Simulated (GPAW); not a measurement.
# As K ELNES/XANES of AlAs (F-43m) from DFT, part 2 of 3

How does the As K edge of AlAs (F-43m) move when the bonds are compressed or stretched?

GPAW 26.7.0; X-ray absorption from dipole matrix elements to empty bands, plane-wave PAW PBE.

So far. Step 2 (The field without a hole): The mesh shows a gap of 1.43 eV, so the hole is first treated in a charged cell, without the excited electron.

## 4. Spectrum with FCH, As atom 1

The holes are 5.7 Å apart. In GPAW the data set carries the hole's charge, so charge=0 means a charged cell and charge=-1 a neutral one. The excited electron is left out and a uniform background balances the charge. After the field has converged, empty bands are computed with the density fixed and the dipole matrix elements are summed.

The absorber has 4 Al at 2.45 Å (tetrahedral, site symmetry -43m).

Input file xas.py:

```python
import numpy as np
from ase import Atoms
from ase.parallel import parprint, paropen
from gpaw import GPAW, PW, FermiDirac, Mixer, MixerDif, setup_paths
from gpaw.test import gen
setup_paths.insert(0, '.')
gen('As', name='fch1s', xcname='PBE', corehole=(1, 0, 1), write_xml=True)
from gpaw.mpi import world
world.barrier()

atoms = Atoms('As4Al4',
    cell=[[0, 0, 5.6608],
     [5.6608, 0, 0],
     [0, 5.6608, 0]],
    scaled_positions=[[0.75, 0.75, 0.75],
     [0.75, 0.25, 0.25],
     [0.25, 0.25, 0.75],
     [0.25, 0.75, 0.25],
     [0, 0, 0],
     [0, 0.5, 0.5],
     [0.5, 0.5, 0],
     [0.5, 0, 0.5]],
    pbc=True)
atoms.calc = calc = GPAW(legacy_gpaw=True, mode=PW(430, force_complex_dtype=True), xc='PBE', setups={0: 'fch1s'},
    kpts={'size': (3, 3, 3), 'gamma': True}, occupations=FermiDirac(0.02),
    charge=0, mixer=Mixer(0.1, 5, 50), maxiter=150,
    convergence={'density': 0.0001, 'eigenstates': 1e-6}, txt='scf.txt')
energy = atoms.get_potential_energy() + calc.get_reference_energy()
ef = calc.get_fermi_level()
out = dict(energy=energy, fermi=ef, forces=atoms.get_forces().tolist())
parprint(f'all-electron energy {energy:.4f} eV, Fermi level {ef:.4f} eV')
ev = np.array([[calc.get_eigenvalues(k, s) for k in range(len(calc.get_ibz_k_points()))] for s in range(calc.get_number_of_spins())])
out['homo'], out['lumo'], out['counts'] = ev[ev < ef].max(), ev[ev > ef].min(), sorted(set((ev < ef).sum((0, 2)).tolist()))
out['filled'] = (ev[:, 0] < ef).sum(1).tolist()

from ase.units import Ha
from gpaw.xas import dipole_matrix_elements
nb = int(calc.get_number_of_electrons() / 2) + 111
top, nb = nb, nb + 8 + nb // 12
nscf = calc.fixed_density(kpts={'size': (4, 4, 4), 'gamma': True}, nbands=nb,
    convergence={'bands': top, 'eigenstates': 5e-3}, maxiter=60, txt='nscf.txt')
cell = atoms.cell.array
ops = [cell.T @ U.T @ np.linalg.inv(cell.T) for U in nscf.wfs.kd.symmetry.op_scc]
filled = [16]  # bands filled in the ground state, by spin
E = np.arange(-6, 34, 0.1)
fwhm = np.interp(E, [4, 25], [2.14, 3.5])
Y, X, zero, highest = 0, 0, 1e9, 1e9
for spin in range(nscf.get_number_of_spins()):
    wfs = nscf.wfs
    mine = wfs.bd.get_slice()  # this rank's bands
    A = dipole_matrix_elements(wfs.setups[0])
    eps = np.zeros((wfs.kd.nibzkpts, nb))
    d = np.zeros((3, A.shape[1], wfs.kd.nibzkpts, nb), complex)
    for kpt in wfs.kpt_u:
        if kpt.s == spin and 0 in kpt.P_ani:
            eps[kpt.k, mine] = kpt.eps_n * Ha
            d[:, :, kpt.k, mine] = (kpt.weight * wfs.nspins / 2) ** 0.5 * np.inner(A, kpt.P_ani[0])
    world.sum(eps)
    world.sum(d)
    T = np.einsum('amkn,bmkn->abkn', d, d.conj()).real
    T = sum(np.einsum('ai,ijkn,bj->abkn', R, T, R) for R in ops) / len(ops)
    empty = np.ones_like(eps, bool) & (np.arange(nb) >= filled[spin])
    zero, highest = min(zero, eps[empty].min()), min(highest, eps[:, top - 1].min())
    lines = [(eps, T, empty)] if spin == 0 else lines + [(eps, T, empty)]
for eps, T, empty in lines:
    f = np.einsum('aakn->akn', T).reshape(3, -1)
    x = eps.ravel() - zero
    w = np.interp(x, E, fwhm) / 2.35482
    g = np.exp(-0.5 * ((E[:, None] - x) / w) ** 2) / (w * (2 * np.pi) ** 0.5)
    Y = Y + (f * empty.ravel()) @ g.T
    X = X + (f * ~empty.ravel()) @ g.T
out.update(E=E.round(2).tolist(), xas=Y.tolist(), xes=X.tolist(), zero=zero, valid=highest - zero, nk=len(eps), nb=nb)
for i in range(0, len(E), 10):
    parprint(f'{E[i]:7.2f}', *(f'{v:10.3e}' for v in Y[:, i]))
import json
with paropen('out.json', 'w') as f:
    json.dump(out, f)
```

Command:

```sh
OMP_NUM_THREADS=1 mpirun -n 4 gpaw python xas.py
```

Numbers of over 12 decimals in the logs are rounded to 6 here.

Log:

```text
Input parameters:
  convergence: {density: 0.0001,
                eigenstates: 1e-06}
  kpts: {gamma: True,
         size: (3, 3, 3)}
  maxiter: 150
  mixer: {backend: pulay,
          beta: 0.1,
          method: separate,
          nmaxold: 5,
          weight: 50}
  mode: {ecut: 430.0,
         force_complex_dtype: True,
         name: pw}
  occupations: {fixmagmom: False,
                name: fermi-dirac,
                width: 0.02}
  setups: {0: fch1s}
  xc: PBE

Initialize ...

[... PAW data sets ...]

Reference energy: -260513.983178  # eV

Spin-paired calculation

[... convergence settings ...]
Symmetries present (total): 6
  [... symmetry matrices ...]

27 k-points: 3 x 3 x 3 Monkhorst-Pack grid
6 k-points in the irreducible part of the Brillouin zone
       k-points in crystal coordinates                weights
   0:     0.00000000    0.00000000    0.00000000          1/27
   1:     0.33333333    0.00000000   -0.33333333          6/27
   2:     0.33333333    0.00000000    0.00000000          6/27
   3:     0.33333333    0.33333333   -0.33333333          6/27
   4:     0.33333333    0.33333333    0.00000000          6/27
   5:     0.33333333    0.33333333    0.33333333          2/27

Wave functions: Plane wave expansion
  Cutoff energy: 430.000 eV
  Number of coefficients (min, max): 3659, 3743
  Pulay-stress correction: 0.000000 eV/Ang^3 (de/decut=0.000000)
  Using FFTW library
  Wavefunction extrapolation:
    Improved wavefunction reuse through dual PAW basis

Occupation numbers: Fermi-Dirac:
  width: 0.0200  # eV

Eigensolver
   Davidson(niter=2)

Densities:
  Coarse grid: 28*28*28 grid
  Fine grid: 56*56*56 grid
  Total Charge: 1.000000

Density mixing:
  Method: separate
  Backend: pulay
  Linear mixing parameter: 0.1
  old densities: 5
  Width of damping distribution: 1.1
  Damping of long wavelength oscillations: 50

[... Hamiltonian set-up ...]
Number of atoms: 8
Number of atomic orbitals: 32
Number of bands in calculation: 24
Number of valence electrons: 32
Bands to converge: occupied

... initialized

Initializing position-dependent things.

Density initialized from atomic densities
Creating initial wave functions:
  24 bands from LCAO basis set

                    As
           As
         Al
             As
              Al
                  As
                Al
       Al

Atomic positions and initial magnetic moments

Positions:
   0 As     4.245600    4.245600    4.245600    ( 0.0000,  0.0000,  0.0000)
   1 As     1.415200    1.415200    4.245600    ( 0.0000,  0.0000,  0.0000)
   2 As     1.415200    4.245600    1.415200    ( 0.0000,  0.0000,  0.0000)
   3 As     4.245600    1.415200    1.415200    ( 0.0000,  0.0000,  0.0000)
   4 Al     0.000000    0.000000    0.000000    ( 0.0000,  0.0000,  0.0000)
   5 Al     2.830400    2.830400    0.000000    ( 0.0000,  0.0000,  0.0000)
   6 Al     2.830400    0.000000    2.830400    ( 0.0000,  0.0000,  0.0000)
   7 Al     0.000000    2.830400    2.830400    ( 0.0000,  0.0000,  0.0000)

Unit cell:
           periodic     x           y           z      points  spacing
  1. axis:    yes    0.000000    0.000000    5.660800    28     0.2022
  2. axis:    yes    5.660800    0.000000    0.000000    28     0.2022
  3. axis:    yes    0.000000    5.660800    0.000000    28     0.2022

  Lengths:   5.660800   5.660800   5.660800
  Angles:   90.000000  90.000000  90.000000

Effective grid spacing dv^(1/3) = 0.2022

iter:   1   -53.928707
iter:   2   -53.373909   -2.10  -0.79
iter:   3   -52.621900   -1.56  -0.84
iter:   4   -52.619660   -2.92  -1.11
iter:   5   -52.646402   -2.85  -1.32
iter:   6   -52.647096   -3.04  -1.99
iter:   7   -52.635772c  -3.56  -2.16
iter:   8   -52.635983c  -5.49  -2.67
iter:   9   -52.635559c  -4.89  -2.67
iter:  10   -52.635505c  -5.12  -3.12
iter:  11   -52.635481c  -6.40c -3.38
iter:  12   -52.635480c  -7.09c -3.63
iter:  13   -52.635480c  -7.20c -3.70
iter:  14   -52.635480c  -7.91c -3.86
iter:  15   -52.635480c  -7.65c -3.93
iter:  16   -52.635480c  -7.85c -4.36c

Converged after 16 iterations.

Dipole moment: (0.288419, 0.288419, 0.288419) |e|*Ang

Energy contributions relative to reference atoms: (reference = -260513.983178)

Kinetic:        +56.210651
Potential:      -65.493229
External:        +0.000000
XC:             -43.286184
Entropy (-ST):   -0.000000
Local:           -0.066717
SIC:             +0.000000
--------------------------
Free energy:    -52.635480
Extrapolated:   -52.635480

Showing only first 2 kpts
 Kpt  Band  Eigenvalues  Occupancy
  0    14      4.15515    2.00000
  0    15      4.15515    2.00000
  0    16      5.56753    0.00000
  0    17      5.83015    0.00000

  1    14      2.92210    2.00000
  1    15      3.88933    2.00000
  1    16      6.87267    0.00000
[...]
Fermi level: 4.63362

Gap: 1.412 eV
Transition (v -> c):
  (s=0, k=0, n=15, [0.00, 0.00, 0.00]) -> (s=0, k=0, n=16, [0.00, 0.00, 0.00])
No difference between direct/indirect transitions

Forces in eV/Ang:
  0 As   -0.00001   -0.00001   -0.00001
  1 As    0.00000    0.00000   -0.00000
  2 As    0.00000   -0.00000    0.00000
  3 As   -0.00000    0.00000    0.00000
  4 Al    0.52254    0.52254    0.52254
  5 Al   -0.52254   -0.52254    0.52254
  6 Al   -0.52254    0.52254   -0.52254
  7 Al    0.52254   -0.52254   -0.52254
Scalar-relativistic atomic PBE calculation for As (Arsenic, Z=33)
Core hole in 1s state (1s occupation: 1.0)
600 radial gridpoints.
|------------------------------------------------|
|------------------------------------------------|
[... the atom generator's iteration count ...]

Energy contributions:
-------------------------
Kinetic:    +1851.248669
XC:           -73.531634
Potential:  -3600.166259
-------------------------
Total:      -1822.449223

state      eigenvalue         ekin         rmax
-----------------------------------------------
1s^1.0 :  -445.263957   560.000236        0.030
2s^2.0 :   -58.288052   111.893877        0.167
2p^6.0 :   -52.217924   110.227557        0.132
3s^2.0 :    -8.061247    26.339154        0.508
3p^6.0 :    -5.996830    24.149555        0.501
3d^10.0:    -2.360744    19.310469        0.452
4s^2.0 :    -0.971867     3.776914        1.511
4p^3.0 :    -0.567835     2.620394        1.753
-----------------------------------------------
(units: Bohr and Hartree)

Generating PAW setup
Kinetic energy of the core from tauc = 1855.494658
Cutoffs:
rc(s)=2.000
rc(p)=2.000
rc(d)=2.000
rc(vbar)=1.800
rc(comp)=2.000
rc(nct)=2.000

Kinetic energy of the core states: 1835.833659
Charge: 1.0
Core electrons: 27.0
Valence electrons: 5.0
Pseudo-core charge: 0.751850
Shape function alpha=2.500
Pseudo-electron charge 6.366203
state    eigenvalue         norm
--------------------------------
4s(2) :    -0.971867     1.258173
*s    :     0.028133
4p(3) :    -0.567835     1.032669
*p    :     0.432165
*d    :     0.000000
--------------------------------

Diagonalizing with gridspacing h=0.050

state   all-electron     PAW
-------------------------------
4s:      -0.971867    -0.972276
4p:      -0.567835    -0.568225
*d:                   -0.128592
*f:                   -0.019690
-------------------------------
all-electron energy -260566.6187 eV, Fermi level 4.6336 eV
[...]
31.00  5.951e-08  5.951e-08  5.951e-08
  32.00  6.289e-08  6.289e-08  6.289e-08
  33.00  6.865e-08  6.865e-08  6.865e-08
```

Elapsed: 24 s, on 4 MPI ranks of Intel Xeon Platinum 8375C at 2.90GHz (Ice Lake), shared host; peak memory 0.27 GiB; 94 s of CPU time.

The As K spectrum, As atom 1, full core hole (charged cell) (energy from the lowest empty level; intensity scaled to a mean of 1 over the first 20 eV):

```
E (eV)  intensity
  -2.0       0.00
  -1.5       0.00
  -1.0       0.02
  -0.5       0.07
   0.0       0.17
   0.5       0.36
   1.0       0.59
   1.5       0.82
   2.0       0.97
   2.5       1.06
   3.0       1.16
   3.5       1.27
   4.0       1.36
   4.5       1.36
   5.0       1.30
   5.5       1.28
   6.0       1.33
   6.5       1.37
   7.0       1.35
   7.5       1.24
   8.0       1.14
   8.5       1.07
   9.0       1.02
   9.5       0.94
  10.0       0.86
  10.5       0.81
  11.0       0.82
  11.5       0.88
  12.0       0.96
  12.5       1.01
  13.0       1.01
  13.5       0.97
  14.0       0.91
  14.5       0.86
  15.0       0.85
  15.5       0.87
  16.0       0.90
  16.5       0.94
  17.0       0.96
  17.5       0.95
  18.0       0.94
  18.5       0.92
  19.0       0.92
  19.5       0.93
  20.0       0.95
  20.5       0.95
  21.0       0.93
  21.5       0.90
  22.0       0.86
  22.5       0.83
  23.0       0.84
  23.5       0.89
  24.0       0.96
  24.5       1.04
  25.0       1.10
  25.5       1.13
  26.0       1.11
  26.5       1.04
  27.0       0.95
  27.5       0.84
  28.0       0.74
  28.5       0.66
  29.0       0.60
  29.5       0.56
```

Main maxima below 29 eV (height): 4.2 eV (1.37), 6.6 eV (1.38), 12.8 eV (1.02), 17.2 eV (0.96), 20.4 eV (0.95) and 25.6 eV (1.13). A K edge sees empty p states on the absorber.

The energy difference (zero at 11902 eV) isn't read as a photon energy: for so heavy an absorber the terms left out (the hole's spin, the functional's error) amount to tens of eV or more.

## 5. Reference energy of the supercell

The cell changes for the next run, so it gets a reference energy of its own.

The cell differs from the one that the last finished run ended in (a 5.661 → 5.545 Å, b 5.661 → 5.545 Å, c 5.661 → 5.545 Å).

Input file scf.py:

```python
import numpy as np
from ase import Atoms
from ase.parallel import parprint, paropen
from gpaw import GPAW, PW, FermiDirac, Mixer, MixerDif, setup_paths
from gpaw.test import gen
setup_paths.insert(0, '.')
gen('As', name='nch1s', xcname='PBE', corehole=(1, 0, 0), write_xml=True)
from gpaw.mpi import world
world.barrier()

atoms = Atoms('As4Al4',
    cell=[[0, 0, 5.54524104],
     [5.54524104, 0, 0],
     [0, 5.54524104, 0]],
    scaled_positions=[[0.75, 0.75, 0.75],
     [0.75, 0.25, 0.25],
     [0.25, 0.25, 0.75],
     [0.25, 0.75, 0.25],
     [0, 0, 0],
     [0, 0.5, 0.5],
     [0.5, 0.5, 0],
     [0.5, 0, 0.5]],
    pbc=True)
atoms.calc = calc = GPAW(legacy_gpaw=True, mode=PW(430, force_complex_dtype=True), xc='PBE', setups={0: 'nch1s'},
    kpts={'size': (3, 3, 3), 'gamma': True}, occupations=FermiDirac(0.02),
    charge=0, mixer=Mixer(0.1, 5, 50), maxiter=150,
    convergence={'density': 0.0001, 'eigenstates': 1e-6}, txt='scf.txt')
energy = atoms.get_potential_energy() + calc.get_reference_energy()
ef = calc.get_fermi_level()
out = dict(energy=energy, fermi=ef, forces=atoms.get_forces().tolist())
parprint(f'all-electron energy {energy:.4f} eV, Fermi level {ef:.4f} eV')
ev = np.array([[calc.get_eigenvalues(k, s) for k in range(len(calc.get_ibz_k_points()))] for s in range(calc.get_number_of_spins())])
out['homo'], out['lumo'], out['counts'] = ev[ev < ef].max(), ev[ev > ef].min(), sorted(set((ev < ef).sum((0, 2)).tolist()))
out['filled'] = (ev[:, 0] < ef).sum(1).tolist()
import json
with paropen('out.json', 'w') as f:
    json.dump(out, f)
```

Command:

```sh
OMP_NUM_THREADS=1 mpirun -n 4 gpaw python scf.py
```

Log:

```text
Input parameters:
  convergence: {density: 0.0001,
                eigenstates: 1e-06}
  kpts: {gamma: True,
         size: (3, 3, 3)}
  maxiter: 150
  mixer: {backend: pulay,
          beta: 0.1,
          method: separate,
          nmaxold: 5,
          weight: 50}
  mode: {ecut: 430.0,
         force_complex_dtype: True,
         name: pw}
  occupations: {fixmagmom: False,
                name: fermi-dirac,
[...]
4s(2) :    -0.532368     1.194216
*s    :     0.467632
4p(3) :    -0.190938     1.022597
*p    :     0.809062
*d    :     0.000000
--------------------------------

Diagonalizing with gridspacing h=0.050

state   all-electron     PAW
-------------------------------
4s:      -0.532368    -0.532674
4p:      -0.190938    -0.191179
*d:                    0.035724
*f:                    0.070513
-------------------------------
all-electron energy -272462.5601 eV, Fermi level 5.3471 eV
[key lines of the parts left out:]
Converged after 13 iterations.
Dipole moment: (0.000010, 0.000010, 0.000010) |e|*Ang
Free energy:    -36.971799
Fermi level: 5.34708
```

Wall time 6.4 s (4 MPI ranks); peak memory 0.19 GiB; 25 s of CPU time.

Reference energy: -272462.560 eV with the cores included.

## 6. Spectrum with FCH, As atom 1

Shorter bonds are expected to push antibonding states and scattering resonances up, and longer ones down; the cell is scaled to test that.

Changed against the first core-hole run: volume scale from 1 to 0.94.

xas.py, as its differences from that of step 4:

```diff
@@ -11,5 +11,5 @@
 atoms = Atoms('As4Al4',
-    cell=[[0, 0, 5.6608],
-     [5.6608, 0, 0],
-     [0, 5.6608, 0]],
+    cell=[[0, 0, 5.54524104],
+     [5.54524104, 0, 0],
+     [0, 5.54524104, 0]],
     scaled_positions=[[0.75, 0.75, 0.75],
@@ -37,3 +37,3 @@
 from gpaw.xas import dipole_matrix_elements
-nb = int(calc.get_number_of_electrons() / 2) + 111
+nb = int(calc.get_number_of_electrons() / 2) + 104
 top, nb = nb, nb + 8 + nb // 12
```

Command:

```sh
OMP_NUM_THREADS=1 mpirun -n 4 gpaw python xas.py
```

Log:

```text
Input parameters:
  convergence: {density: 0.0001,
                eigenstates: 1e-06}
  kpts: {gamma: True,
         size: (3, 3, 3)}
  maxiter: 150
  mixer: {backend: pulay,
          beta: 0.1,
          method: separate,
          nmaxold: 5,
          weight: 50}
  mode: {ecut: 430.0,
         force_complex_dtype: True,
         name: pw}
  occupations: {fixmagmom: False,
                name: fermi-dirac,
[...]
*p    :     0.432165
*d    :     0.000000
--------------------------------

Diagonalizing with gridspacing h=0.050

state   all-electron     PAW
-------------------------------
4s:      -0.971867    -0.972276
4p:      -0.567835    -0.568225
*d:                   -0.128592
*f:                   -0.019690
-------------------------------
all-electron energy -260566.8153 eV, Fermi level 5.2111 eV
[...]
32.00  5.941e-08  5.941e-08  5.941e-08
  33.00  6.140e-08  6.140e-08  6.140e-08
[key lines of the parts left out:]
Converged after 14 iterations.
Dipole moment: (0.290631, 0.290625, 0.290631) |e|*Ang
Free energy:    -52.832084
Fermi level: 5.21114
```

It took 24 s on 4 MPI ranks; peak memory 0.26 GiB.

| E (eV) | first run | this run |
| --- | --- | --- |
| -2.0 | 0.00 | 0.00 |
| -1.0 | 0.02 | 0.02 |
| 0.0 | 0.17 | 0.14 |
| 1.0 | 0.59 | 0.51 |
| 2.0 | 0.97 | 0.89 |
| 3.0 | 1.16 | 1.06 |
| 4.0 | 1.36 | 1.28 |
| 5.0 | 1.30 | 1.30 |
| 6.0 | 1.33 | 1.29 |
| 7.0 | 1.35 | 1.38 |
| 8.0 | 1.14 | 1.20 |
| 9.0 | 1.02 | 1.10 |
| 10.0 | 0.86 | 0.96 |
| 11.0 | 0.82 | 0.81 |
| 12.0 | 0.96 | 0.89 |
| 13.0 | 1.01 | 1.03 |
| 14.0 | 0.91 | 1.01 |
| 15.0 | 0.85 | 0.90 |
| 16.0 | 0.90 | 0.88 |
| 17.0 | 0.96 | 0.95 |
| 18.0 | 0.94 | 0.97 |
| 19.0 | 0.92 | 0.94 |
| 20.0 | 0.95 | 0.93 |
| 21.0 | 0.93 | 0.96 |
| 22.0 | 0.86 | 0.93 |
| 23.0 | 0.84 | 0.84 |
| 24.0 | 0.96 | 0.83 |
| 25.0 | 1.10 | 0.98 |
| 26.0 | 1.11 | 1.16 |
| 27.0 | 0.95 | 1.19 |
| 28.0 | 0.74 | 1.02 |
| 29.0 | 0.60 | 0.79 |

The scaled spectrum changes by 10 % r.m.s. The highest intensity below 24 eV goes from 6.6 eV (1.38) to 6.8 eV (1.39).

The photon energy of the zero moves by +0.04 eV.

## 7. Reference energy of the supercell

The cell changes for the next run, so it gets a reference energy of its own.

The cell differs from the one that the last finished run ended in (a 5.545 → 5.604 Å, b 5.545 → 5.604 Å, c 5.545 → 5.604 Å).

scf.py, as its differences from that of step 5:

```diff
@@ -11,5 +11,5 @@
 atoms = Atoms('As4Al4',
-    cell=[[0, 0, 5.54524104],
-     [5.54524104, 0, 0],
-     [0, 5.54524104, 0]],
+    cell=[[0, 0, 5.60361629],
+     [5.60361629, 0, 0],
+     [0, 5.60361629, 0]],
     scaled_positions=[[0.75, 0.75, 0.75],
```

Command:

```sh
OMP_NUM_THREADS=1 mpirun -n 4 gpaw python scf.py
```

Log:

```text
Input parameters:
  convergence: {density: 0.0001,
                eigenstates: 1e-06}
  kpts: {gamma: True,
         size: (3, 3, 3)}
  maxiter: 150
  mixer: {backend: pulay,
          beta: 0.1,
          method: separate,
          nmaxold: 5,
          weight: 50}
  mode: {ecut: 430.0,
         force_complex_dtype: True,
         name: pw}
  occupations: {fixmagmom: False,
                name: fermi-dirac,
[...]
4s(2) :    -0.532368     1.194216
*s    :     0.467632
4p(3) :    -0.190938     1.022597
*p    :     0.809062
*d    :     0.000000
--------------------------------

Diagonalizing with gridspacing h=0.050

state   all-electron     PAW
-------------------------------
4s:      -0.532368    -0.532674
4p:      -0.190938    -0.191179
*d:                    0.035724
*f:                    0.070513
-------------------------------
all-electron energy -272462.7976 eV, Fermi level 5.0506 eV
[key lines of the parts left out:]
Converged after 13 iterations.
Dipole moment: (-0.000008, -0.000008, -0.000008) |e|*Ang
Free energy:    -37.209356
Fermi level: 5.05063
```

Run time: 6.8 s. Hardware: 4 MPI ranks; peak memory 0.19 GiB; 26 s of CPU time.

Reference energy: -272462.798 eV with the cores included.

(Part 2 of 3 ends here.)

[Banner, clock and machine lines of the logs are left out without a mark of their own.]

[Logs are printed without paths, hosts, clocks, repeated set-up lines and the standing remarks that a program may print on its own settings, such as how far it seeks lower states.]

[Hosts, paths, dates, database ids (printed as entryN), source tags and the programs' standing remarks are cut or masked in the printed files.]

[Lists of maxima count a maximum above −3 eV only where it reaches 4 % of the highest in the window and stands out from its surroundings by 2 % of it (1.5 % where it reaches 55 %); shoulders and weaker maxima are passed over, and of the rest the first, up to two pre-edge ones and the few strongest are named.]
